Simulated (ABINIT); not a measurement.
**Li2HN (R3m): G0W0 in ABINIT against the bands in the screening**

How does the gap of Li2HN (R3m) converge in the bands in the screening?

Method: PBEsol and many-body steps on it, plane waves, in ABINIT 10.8.3.

**1. The structure**

Symmetry: R3m, No. 160, trigonal system. The conventional cell has a = 3.603 Å, b = 3.603 Å, c = 9.097 Å, α = 90.00°, β = 90.00°, γ = 120.00°. Nearest to Li lie 1 H at 1.76 Å and 3 N at 2.09 Å. Nearest to Li lie 4 N at 2.07 to 2.29 Å and 3 H at 2.08 Å. Nearest to H lie 1 N at 1.03 Å and 4 Li at 1.76 to 2.08 Å. N has 1 H at 1.03 Å and 7 Li at 2.07 to 2.29 Å nearest. Farther neighbours and most contacts between anions are not listed.

The cell and positions are those that the Materials Project relaxed with its own functionals (PBE, PBE+U or r2SCAN), kept fixed.

**2. Screening, 4×4×4 mesh, 14 bands, screening to 106.1 eV**

This step: ABINIT 10.8.3; RPA screening on PBEsol, plane waves, norm-conserving pseudopotentials.

The RPA dielectric matrix is built and inverted for each q.

run.abi reads:

```
acell 3*1.0 Angstrom
rprim 
  1.801550854310 1.040125870694 3.032341226900
  -1.801550854310 1.040125870694 3.032341226900
  0.000000000000 -2.080251741389 3.032341226900
ntypat 3
znucl 3 1 7
natom 4
typat 1 1 2 3
xred 
  0.282210000000 0.282210000000 0.282210000000
  0.747246000000 0.747246000000 0.747246000000
  0.088517000000 0.088517000000 0.088517000000
  0.975026000000 0.975026000000 0.975026000000
pp_dirpath "pseudos"
pseudos "Li.upf, H.upf, N.upf"
ecut 36
ngkpt 4 4 4
nshiftk 1
shiftk 0 0 0
kptopt 1
chksymbreak 0
istwfk *1
occopt 1
irdwfk 1
optdriver 3
nband 14
ecuteps 3.9
inclvkb 2
awtr 1
symchi 1
indata_prefix "in"
outdata_prefix "out"
tmpdata_prefix "tmp"
```

Command:

```
OMP_NUM_THREADS=1 mpirun -n 4 abinit run.abi > log
```

Log:

```text
.Version 10.8.3 of ABINIT. v10.8.2 released Aug 2026.

 Symmetries : space group R3 m (#160); Bravais hR (rhombohedral)
[... echo of the input left out ...]
== DATASET  1 ==================================================================
-   mpi_nproc: 4, omp_nthreads: 1 (-1 if OMP is not activated)

--- !DatasetInfo
iteration_state: {dtset: 1, }
dimensions: {natom: 4, nkpt: 13, mband: 14, nsppol: 1, nspinor: 1, nspden: 1, mpw: 2393, }
cutoff_energies: {ecut:  36.0, pawecutdg:  -1.0, }
electrons: {nelect:   1.20000000E+01, charge:   0.00000000E+00, occopt:   1.00000000E+00, tsmear:   1.00000000E-02, }

 SCREENING: Calculation of the susceptibility and dielectric matrices

 Based on a program developped by R.W. Godby, V. Olevano, G. Onida, and L. Reining.
 Incorporated in ABINIT by V. Olevano, G.-M. Rignanese, and M. Torrent.
.Using double precision arithmetic ; gwpc =  8

[... cell and pseudopotentials left out ...]
--------------------------------------------------------------------------------

 ==== K-mesh for the wavefunctions ====
 Number of points in the irreducible wedge :    13
[... list of points left out ...]
 Together with  6 symmetry operations and time-reversal symmetry
 yields    64 points in the full Brillouin Zone.

 ==== Q-mesh for the screening function ====
 Number of points in the irreducible wedge :    13
[... list of points left out ...]
 Together with  6 symmetry operations and time-reversal symmetry
 yields    64 points in the full Brillouin Zone.

 setmesh: FFT mesh size selected  =    25x   25x   25
          total number of points  =        15625

 vcoul_init : cutoff-mode = AUXILIARY_FUNCTION
 q-points for optical limit:   1
     1)      0.000010    0.000020    0.000030

- screening: taking advantage of time-reversal symmetry
- Maximum band index for partially occupied states nbvw = 6
- Remaining bands to be divided among processors   nbcw = 8
- Number of bands treated by each node ~2

 Number of electrons calculated from density =   12.0000; Expected =   12.0000
 average of density, n =  0.052158
 r_s =    1.6603
 omega_plasma =   22.0301 [eV]

 calculating chi0 at frequencies [eV] :
  1    0.000000E+00    0.000000E+00
  2    0.000000E+00    2.203013E+01

--------------------------------------------------------------------------------
  q-point number  1        q = ( 0.000000, 0.000000, 0.000000) [r.l.u.]
--------------------------------------------------------------------------------
[... chi0 elements left out ...]
 For q-point:  0.000010 0.000020 0.000030
  dielectric constant =   3.5847
  dielectric constant without local fields =   4.0371

  Average fulfillment of the sum rule on Im[epsilon] for q-point    1 :     14.63  [%]
[... wings left out ...]
  q-point number  2        q = ( 0.250000, 0.000000, 0.000000) [r.l.u.]
--------------------------------------------------------------------------------
[... chi0 elements left out ...]
  Average fulfillment of the sum rule on Im[epsilon] for q-point    2 :     38.17  [%]

 [... 11 further q-points ...]
```

The job ended after 3.3 s (4 MPI ranks of Arm Neoverse V1, shared host; peak memory 0.39 GiB; 13 s of CPU time).

Numbers from this step:

| Item | Value |
| --- | --- |
| ε∞ with local fields, on this mesh, along the program's q direction | 3.585 |
| the same without local fields | 4.037 |
| plasma frequency | 22.03 eV |
| plane waves in the screening matrix | 71 |

Local fields lower ε∞ by 11 %. On a Γ-centred mesh this coarse the value itself is usually too large, while a short band sum pulls it down.

**3. 14 bands**

The self-energy is evaluated for the states that the input lists, and the levels follow from it, in one-shot runs by the linearised quasiparticle equation.

This step: G0W0 on PBEsol, plane waves, norm-conserving pseudopotentials.

Changes to run.abi since step 2:

```diff
@@ -25,8 +25,15 @@
 irdwfk 1
-optdriver 3
-nband 14
+optdriver 4
+nband 25
+gwcalctyp 0
+ecutsigx 36
+symsigma 1
+nkptgw 1
+kptgw 
+  0.0000000000 0.0000000000 0.0000000000
+bdgw 
+  5 8
 ecuteps 3.9
-inclvkb 2
-awtr 1
-symchi 1
+irdscr 1
+ppmodel 1
 indata_prefix "in"
```

Log:

```text
.Version 10.8.3 of ABINIT. v10.8.2 released Aug 2026.

 Symmetries : space group R3 m (#160); Bravais hR (rhombohedral)
[... echo of the input left out ...]
== DATASET  1 ==================================================================
-   mpi_nproc: 4, omp_nthreads: 1 (-1 if OMP is not activated)

--- !DatasetInfo
iteration_state: {dtset: 1, }
dimensions: {natom: 4, nkpt: 13, mband: 25, nsppol: 1, nspinor: 1, nspden: 1, mpw: 2393, }
cutoff_energies: {ecut:  36.0, pawecutdg:  -1.0, }
electrons: {nelect:   1.20000000E+01, charge:   0.00000000E+00, occopt:   1.00000000E+00, tsmear:   1.00000000E-02, }

 SIGMA: Calculation of the GW corrections

 Based on a program developped by R.W. Godby, V. Olevano, G. Onida, and L. Reining.
 Incorporated in ABINIT by V. Olevano, G.-M. Rignanese, and M. Torrent.
.Using double precision arithmetic ; gwpc =  8

[... cell and pseudopotentials left out ...]
--------------------------------------------------------------------------------

 ==== K-mesh for the wavefunctions ====
 Number of points in the irreducible wedge :    13
[... list of points left out ...]
 Together with  6 symmetry operations and time-reversal symmetry
 yields    64 points in the full Brillouin Zone.

 ==== Q-mesh for screening function ====
 Number of points in the irreducible wedge :    13
[... list of points left out ...]
 Together with  6 symmetry operations and time-reversal symmetry
 yields    64 points in the full Brillouin Zone.

 vcoul_init : cutoff-mode = AUXILIARY_FUNCTION
 q-points for optical limit:   1
     1)      0.000010    0.000020    0.000030
 setmesh: FFT mesh size selected  =    40x   40x   40
          total number of points  =        64000

 Number of electrons calculated from density =   12.0000; Expected =   12.0000
 average of density, n =  0.052158
 r_s =    1.6603
 omega_plasma =   22.0301 [eV]

 === KS Band Gaps ===
  >>>> For spin  1
   Minimum direct gap =   2.4084 [eV], located at k-point      :   0.0000  0.0000  0.0000
   Fundamental gap    =   2.4084 [eV], Top of valence bands at :   0.0000  0.0000  0.0000
                                       Bottom of conduction at :   0.0000  0.0000  0.0000
 SIGMA fundamental parameters:
 PLASMON POLE MODEL  1
 number of plane-waves for SigmaX                 2373
 number of plane-waves for SigmaC and W             71
 number of plane-waves for wavefunctions          2373
 number of bands                                    25
 number of independent spin polarizations            1
 number of spinorial components                      1
 number of k-points in IBZ                          13
 number of q-points in IBZ                          13
 number of symmetry operations                       6
 number of k-points in BZ                           64
 number of q-points in BZ                           64
 number of frequencies for dSigma/dE                 9
 frequency step for dSigma/dE [eV]                0.25
 number of omega for Sigma on real axis              0
 max omega for Sigma on real axis  [eV]           0.00
 zcut for avoiding poles [eV]                     0.10

 EPSILON^-1 parameters (SCR file):
 dimension of the eps^-1 matrix on file             71
 dimension of the eps^-1 matrix used                71
 number of plane-waves for wavefunctions          2373
 number of bands                                    14
 number of q-points in IBZ                          13
 number of frequencies                               2
 number of real frequencies                          1
 number of imag frequencies                          1

 matrix elements of self-energy operator (all in [eV])

 Perturbative Calculation

--- !SelfEnergy_ee
iteration_state: {dtset: 1, }
kpoint     : [   0.000,    0.000,    0.000, ]
spin       : 1
KS_gap     :    2.408
QP_gap     :    4.071
Delta_QP_KS:    1.663
data: !SigmaeeData |
     Band     E0 <VxcDFT>   SigX SigC(E0)      Z dSigC/dE  Sig(E)    E-E0       E
        5   1.344 -15.942 -19.982   3.546   0.766  -0.305 -16.320  -0.378   0.966
        6   1.344 -15.942 -19.982   3.546   0.766  -0.305 -16.320  -0.378   0.966
        7   3.753 -10.253  -5.816  -2.864   0.817  -0.224  -8.968   1.285   5.037
        8   8.129  -9.332  -4.079  -3.235   0.822  -0.217  -7.674   1.657   9.786

== END DATASET(S) ==============================================================
================================================================================

 -outvars: echo values of variables after computation  --------
           etotal      0.0000000000E+00
            nband          25
             nkpt          13
          spgroup         160
 [... the other variables as echoed above ...]

 Calculation completed.
```

It took 2.4 s on 4 MPI ranks; peak memory 0.12 GiB; 9.2 s of CPU time.

This step gave:

- G0W0 gap on the points computed: 4.071 eV
- starting gap on the mesh: 2.408 eV
- k of the valence top: 0, 0, 0
- k of the conduction bottom: 0, 0, 0
- Z at the valence top: 0.766
- Z at the conduction bottom: 0.817
- least direct G0W0 gap on the computed points: 4.071 eV

The gap on the mesh goes from 2.41 eV to 4.07 eV, a correction of +1.66 eV.

**4. Screening, 4×4×4 mesh, 25 bands, screening to 106.1 eV**

This step: RPA screening on PBEsol, plane waves, norm-conserving pseudopotentials.

Changes to run.abi since step 3:

```diff
@@ -25,15 +25,8 @@
 irdwfk 1
-optdriver 4
+optdriver 3
 nband 25
-gwcalctyp 0
-ecutsigx 36
-symsigma 1
-nkptgw 1
-kptgw 
-  0.0000000000 0.0000000000 0.0000000000
-bdgw 
-  5 8
 ecuteps 3.9
-irdscr 1
-ppmodel 1
+inclvkb 2
+awtr 1
+symchi 1
 indata_prefix "in"
```

Log:

```text
.Version 10.8.3 of ABINIT. v10.8.2 released Aug 2026.

 Symmetries : space group R3 m (#160); Bravais hR (rhombohedral)
[... echo of the input left out ...]
== DATASET  1 ==================================================================
-   mpi_nproc: 4, omp_nthreads: 1 (-1 if OMP is not activated)

--- !DatasetInfo
iteration_state: {dtset: 1, }
dimensions: {natom: 4, nkpt: 13, mband: 25, nsppol: 1, nspinor: 1, nspden: 1, mpw: 2393, }
cutoff_energies: {ecut:  36.0, pawecutdg:  -1.0, }
electrons: {nelect:   1.20000000E+01, charge:   0.00000000E+00, occopt:   1.00000000E+00, tsmear:   1.00000000E-02, }

 SCREENING: Calculation of the susceptibility and dielectric matrices

 Based on a program developped by R.W. Godby, V. Olevano, G. Onida, and L. Reining.
 Incorporated in ABINIT by V. Olevano, G.-M. Rignanese, and M. Torrent.
.Using double precision arithmetic ; gwpc =  8

[... cell and pseudopotentials left out ...]
--------------------------------------------------------------------------------

 ==== K-mesh for the wavefunctions ====
 Number of points in the irreducible wedge :    13
[... list of points left out ...]
 Together with  6 symmetry operations and time-reversal symmetry
 yields    64 points in the full Brillouin Zone.

 ==== Q-mesh for the screening function ====
 Number of points in the irreducible wedge :    13
[... list of points left out ...]
 Together with  6 symmetry operations and time-reversal symmetry
 yields    64 points in the full Brillouin Zone.

 setmesh: FFT mesh size selected  =    25x   25x   25
          total number of points  =        15625

 vcoul_init : cutoff-mode = AUXILIARY_FUNCTION
 q-points for optical limit:   1
     1)      0.000010    0.000020    0.000030

- screening: taking advantage of time-reversal symmetry
- Maximum band index for partially occupied states nbvw = 6
- Remaining bands to be divided among processors   nbcw = 19
- Number of bands treated by each node ~4

 Number of electrons calculated from density =   12.0000; Expected =   12.0000
 average of density, n =  0.052158
 r_s =    1.6603
 omega_plasma =   22.0301 [eV]

 calculating chi0 at frequencies [eV] :
  1    0.000000E+00    0.000000E+00
  2    0.000000E+00    2.203013E+01

--------------------------------------------------------------------------------
  q-point number  1        q = ( 0.000000, 0.000000, 0.000000) [r.l.u.]
--------------------------------------------------------------------------------
[... chi0 elements left out ...]
 For q-point:  0.000010 0.000020 0.000030
  dielectric constant =   3.6227
  dielectric constant without local fields =   4.1214

  Average fulfillment of the sum rule on Im[epsilon] for q-point    1 :     35.04  [%]
[... wings left out ...]
  q-point number  2        q = ( 0.250000, 0.000000, 0.000000) [r.l.u.]
--------------------------------------------------------------------------------
[... chi0 elements left out ...]
  Average fulfillment of the sum rule on Im[epsilon] for q-point    2 :     57.25  [%]

 [... 11 further q-points ...]
```

The job ended after 4.9 s (4 MPI ranks; peak memory 0.42 GiB; 20 s of CPU time).

This step gave:

```yaml
eps_infinity_with_local_fields_on_this_mesh_along_the_program_s_q_direction: 3.623
the_same_without_local_fields: 4.121
plasma_frequency: 22.03 eV
plane_waves_in_the_screening_matrix: 71
```

[end of part 1 of 2]

[Paths, hosts, dates, memory and timing lines, banners, echoed tables and standing remarks are left out of the program output.]

[Logs are printed without paths, hosts, clocks, repeated set-up lines and the standing remarks that a program may print on its own settings, such as how far it seeks lower states.]

[Runs of the session that timed out or met a known fault of the program may be left out.]

[Hosts, paths, dates, database ids (printed as entryN), source tags and the programs' standing remarks are cut or masked in the printed files.]

[G0W0 gaps are taken among the corrected bands and points alone; a level outside them can change the order at an edge.]

[Where the unnamed code stands beside ABINIT at settings called matched, ABINIT's density can come from a denser mesh and the files from another edition; pairs whose starting gaps differed by over 0.03 eV were left out, so agreement reads better than it is.]
